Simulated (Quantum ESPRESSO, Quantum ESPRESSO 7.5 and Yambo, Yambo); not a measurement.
**Excitons of CuI (Marshite): kernels and approximations**

Aim: the absorption spectrum of CuI (Marshite) with electron-hole interaction, and what each part of the kernel does.

Calculated with Quantum ESPRESSO 7.5 and Yambo 5.3.0; PBE and many-body steps on it, plane waves.

The database entry behind the starting cell differs from later determinations by our own check (about 0.15 % long (mineral sample)), so it need not match the best structure at ambient conditions.

In doubt: a PseudoDojo file used here is known to give poor structures and forces, which bears on pressures, cells, forces and phonons.

### 1. The structure

The structure is cubic, space group F-43m (No. 216). The conventional cell has a = 6.063 Å, b = 6.063 Å, c = 6.063 Å, α = 90.00°, β = 90.00°, γ = 90.00°. Nearest to Cu lie 4 I at 2.63 Å. Nearest to I lie 4 Cu at 2.63 Å. Farther neighbours and most contacts between anions are not listed.

The cell and positions come from the Crystallography Open Database and are kept as given unless a step says otherwise. Spin-orbit coupling is left out unless a step names it.

### 2. Empty states on the mesh, 4×4×4 mesh, 148 bands

This step: Quantum ESPRESSO 7.5; DFT, PBE, plane waves, norm-conserving pseudopotentials.

The sums over transitions need many empty states on a uniform mesh; this step solves for them.

pw.in reads:

```
&control
  calculation = 'nscf'
  prefix = 'x'
  outdir = 'o'
  pseudo_dir = 'pseudo'
/
&system
  ibrav = 0
  nat = 2
  ntyp = 2
  ecutwfc = 84.0
  nbnd = 148
  force_symmorphic = .true.
/
&electrons
  conv_thr = 1e-9
  electron_maxstep = 80
  diago_full_acc = .true.
  diago_thr_init = 5e-6
/
ATOMIC_SPECIES
  Cu 63.546 Cu.upf
  I 126.9 I.upf
CELL_PARAMETERS angstrom
  0.0000000000 3.0315000000 3.0315000000
  3.0315000000 -0.0000000000 3.0315000000
  3.0315000000 3.0315000000 0.0000000000
ATOMIC_POSITIONS crystal
  Cu 0.2500000000 0.2500000000 0.2500000000
  I 0.0000000000 0.0000000000 0.0000000000
K_POINTS automatic
  4 4 4 0 0 0
```

The run is started by

```sh
OMP_NUM_THREADS=1 mpirun -n 4 pw.x -nk 4 -in pw.in > pw.out
```

The program printed:

```text
Program PWSCF v.7.5 starts

     This program is part of the open-source Quantum ESPRESSO suite
     for quantum simulation of materials; please cite
         "P. Giannozzi et al., J. Phys.:Condens. Matter 21 395502 (2009);
         "P. Giannozzi et al., J. Phys.:Condens. Matter 29 465901 (2017);
         "P. Giannozzi et al., J. Chem. Phys. 152 154105 (2020);
     in publications or presentations arising from this work. More details at

     Atomic positions and unit cell read from directory:
     o/x.save/

     Message from routine setup:
[...]
56.0990  57.0435  57.0435  57.2285  60.2286  60.2286  60.8490  60.8490
     [... 7 further rows ...]
    94.3817  94.3817  94.4709  95.4724  95.4724  95.9094  96.2573  96.2573
    97.2739  98.6976  98.6976  99.4339

          k = 0.3536 0.0000 0.0000 (  4865 PWs)   bands (ev):

     [... further k-points ...]

     highest occupied, lowest unoccupied level (ev):     9.1591   10.2556

     XML data file, pseudopotentials, collected wavefunctions

=------------------------------------------------------------------------------=
   JOB DONE.
=------------------------------------------------------------------------------=
```

The job ended after 16 s (4 MPI ranks of Arm Neoverse V1, shared host; peak memory 0.46 GiB; 64 s of CPU time).

Numbers from this step:

| Item | Value |
| --- | --- |
| gap | 1.096 eV |
| k of the valence top | 0, 0, 0 |
| k of the conduction bottom | 0, 0, 0 |
| least direct gap | 1.096 eV |
| k points computed | 8 |
| lowest point of the top converged band, above the valence top | 86.6450 eV |

On this mesh the gap is 1.096 eV.

The density comes from a self-consistent run that is not shown.

### 3. Conversion and set-up

This step: Yambo 5.3.0; conversion and set-up on PBE, plane waves, norm-conserving pseudopotentials.

The states are converted to the many-body program's format and the q mesh is built.

The run is started by

```sh
(cd o/x.save; p2y > p2y.log; mv SAVE ../..); yambo > setup.log
```

The program printed:

```text
 Yambo, version 5.3.0

 [02] CORE Variables Setup
 =========================

  [02.01] Unit cells
  ==================

  Cell kind             :  FCC
  Atoms in the cell     :  Cu  I
  number of Cu atoms    :  1
  number of I  atoms    :  1

  List of atomic masses
  Mass of Cu    :  63.54600
  Mass of I     :  126.9000

  List of atomic coordinates    : [cc]
  Cu1       :  2.864352  2.864352  2.864352  order 1
  I1       :  0.000000  0.000000  0.000000  order 2

  Alat factors          :  5.728705  5.728705  5.728705 [a.u.]
  Direct lattice volume :  376.0099 [a.u.]
[...]
==========================================

 IBZ Q-points                                      :   8
 BZ  Q-points                                      :   64

 K/Q-points units:
 rlu = crystal or reduced units; cc = cartesian coordinates; iku = interal k-units

 Q [1]          [rlu]:  0.000000  0.000000  0.000000
 Q [2]          [rlu]:  0.42768E-17  0.42768E-17  0.25000
 Q [3]          [rlu]: -0.85536E-17 -0.85536E-17 -0.50000
[...]
Q [7]          [rlu]:  0.72444E-17 -0.50000     -0.50000
 Q [8]          [rlu]:  0.250000 -0.500000 -0.250000

  [03.01] X indexes
  =================

   [03.01.01] Sigma indexes
   ========================

 [06] Game Over & Game summary
```

### 4. Screening and self-energy, 4×4×4 mesh, 148 bands, screening to 163.3 eV

G0W0 replaces the xc potential by the self-energy, built once from these orbitals. Only a window of levels is corrected, while the sums run over the empty bands that the input names.

This step: G0W0 on PBE, plane waves, norm-conserving pseudopotentials.

gw1.in reads:

```
HF_and_locXC
gw0
dyson
ppa
em1d
rim_cut
RandQpts= 1000000
RandGvec= 1 RL
EXXRLvcs= 84 Ry
VXCRLvcs= 336 Ry
Chimod= "HARTREE"
% BndsRnXp
 1 | 148 |
%
NGsBlkXp= 12 Ry
% LongDrXp
 1 | 1 | 1 |
%
% GbndRnge
 1 | 148 |
%
DysSolver= "n"
ExtendOut
PPAPntXp= 27.21138 eV
% QPkrange
 1 | 1 | 21 | 24 |
%
```

The run is started by

```sh
OMP_NUM_THREADS=1 mpirun -n 4 yambo -F gw1.in -J gw1 -C gw1 > gw1.log
```

The program printed:

```text
 Yambo, version 5.3.0

 [02] CORE Variables Setup
 =========================

  [... cell, symmetries and grids as in the set-up ...]

  [02.05] Energies & Occupations
  ==============================

  [X] === General ===
  [X] Electronic Temperature                        :  0.000000  0.000000 [eV K]
  [X] Bosonic    Temperature                        :  0.000000  0.000000 [eV K]
  [X] Finite Temperature mode                       : no
  [X] El. density                                   :  0.78968E+24 [cm-3]
[...]
Sx RL components                                 :   4957

   QP @ state[ 1 ] K range                          :  1  1
   QP @ state[ 1 ] b range                          :  21  24
   GF energies kind                                 : Perdew, Burke & Ernzerhof(X)+Perdew, Burke & Ernzerhof(C)
   GF WF`s kind                                     : Perdew, Burke & Ernzerhof(X)+Perdew, Burke & Ernzerhof(C)
   Xs energies kind                                 : Perdew, Burke & Ernzerhof(X)+Perdew, Burke & Ernzerhof(C)
   Xs WF`s kind                                     : Perdew, Burke & Ernzerhof(X)+Perdew, Burke & Ernzerhof(C)

 [11] Game Over & Game summary
```

This step gave:

* G0W0 gap on the points computed: 1.606 eV
* starting gap on the mesh: 1.096 eV
* k of the valence top: 0, 0, 0
* k of the conduction bottom: 0, 0, 0
* least direct G0W0 gap on the computed points: 1.606 eV

The gap on the mesh goes from 1.10 eV to 1.61 eV, a correction of +0.51 eV.

The gap opens by 0.509 eV; the next steps shift the empty bands rigidly by 0.509 eV.

### 5. Empty states on the mesh, 4×4×4 mesh, 35 bands

This step: Quantum ESPRESSO 7.5; DFT, PBE, plane waves, norm-conserving pseudopotentials.

Changes to pw.in since step 2:

```diff
@@ -11,3 +11,3 @@
   ecutwfc = 84.0
-  nbnd = 148
+  nbnd = 35
   force_symmorphic = .true.
```

The run is started by

```sh
OMP_NUM_THREADS=1 mpirun -n 4 pw.x -nk 4 -in pw.in > pw.out
```

The program printed:

```text
[banner, memory and clock lines left out]
Program PWSCF v.7.5 starts

     Atomic positions and unit cell read from directory:
     o/x.save/

     Message from routine setup:
     using ibrav=0 with symmetry is DISCOURAGED, use correct ibrav instead

     G-vector sticks info

     bravais-lattice index     =            0
     lattice parameter (alat)  =       8.1016  a.u.
     unit-cell volume          =     376.0099 (a.u.)^3
     number of atoms/cell      =            2
     number of atomic types    =            2
     number of electrons       =        44.00
[...]
-167.0560-113.9828-113.9828-113.9828-102.3482 -59.7748 -59.7748 -59.7748
[...]
25.7431  25.7431  26.2193

          k =-0.3536-0.3536 0.3536 (  4910 PWs)   bands (ev):

  -167.0560-113.9828-113.9828-113.9828-102.3482 -59.7749 -59.7749 -59.7749
[...]
5.5201   7.3476   7.3476   7.3926   8.4519   8.4519  11.2832  14.5729
    14.5729  16.5313  18.2308  20.1427  20.1427  21.3819  21.3819  21.6105
    26.1143  27.3907  27.3907

          k = 0.3536 0.0000 0.0000 (  4865 PWs)   bands (ev):

     [... further k-points ...]

     highest occupied, lowest unoccupied level (ev):     9.1591   10.2556

     XML data file, pseudopotentials, collected wavefunctions
```

Run time: 3 s. Hardware: 4 MPI ranks; peak memory 0.26 GiB; 12 s of CPU time.

Numbers from this step:

```yaml
gap: 1.096 eV
k_of_the_valence_top: 0, 0, 0
k_of_the_conduction_bottom: 0, 0, 0
least_direct_gap: 1.096 eV
k_points_computed: 8
lowest_point_of_the_top_converged_band_above_the_valence_top: 16.94 eV
```

On this mesh the gap is 1.096 eV.

### 6. Conversion and set-up

This step: Yambo 5.3.0; conversion and set-up on PBE, plane waves, norm-conserving pseudopotentials.

The run is started by

```sh
(cd o/x.save; p2y > p2y.log; mv SAVE ../..); yambo > setup.log
```

The program printed:

```text
 Yambo, version 5.3.0

 [02] CORE Variables Setup
 =========================

  [02.01] Unit cells
  ==================

  Cell kind             :  FCC
  Atoms in the cell     :  Cu  I
  number of Cu atoms    :  1
  number of I  atoms    :  1

  List of atomic masses
  Mass of Cu    :  63.54600
  Mass of I     :  126.9000

  List of atomic coordinates    : [cc]
  Cu1       :  2.864352  2.864352  2.864352  order 1
  I1       :  0.000000  0.000000  0.000000  order 2

  Alat factors          :  5.728705  5.728705  5.728705 [a.u.]
  Direct lattice volume :  376.0099 [a.u.]
[...]
==========================================

 IBZ Q-points                                      :   8
 BZ  Q-points                                      :   64

 K/Q-points units:
 rlu = crystal or reduced units; cc = cartesian coordinates; iku = interal k-units

 Q [1]          [rlu]:  0.000000  0.000000  0.000000
 Q [2]          [rlu]:  0.42768E-17  0.42768E-17  0.25000
 Q [3]          [rlu]: -0.85536E-17 -0.85536E-17 -0.50000
[...]
Q [7]          [rlu]:  0.72444E-17 -0.50000     -0.50000
 Q [8]          [rlu]:  0.250000 -0.500000 -0.250000

  [03.01] X indexes
  =================

   [03.01.01] Sigma indexes
   ========================

 [06] Game Over & Game summary
```

(Part 1 of 4 ends here.)

[Paths, hosts, dates, memory and timing lines, banners, echoed tables and standing remarks are left out of the program output.]

[Logs are printed without paths, hosts, clocks, repeated set-up lines and the standing remarks that a program may print on its own settings, such as how far it seeks lower states.]

[Runs of the session that timed out or met a known fault of the program may be left out.]

[Hosts, paths, dates, database ids (printed as entryN), source tags and the programs' standing remarks are cut or masked in the printed files.]
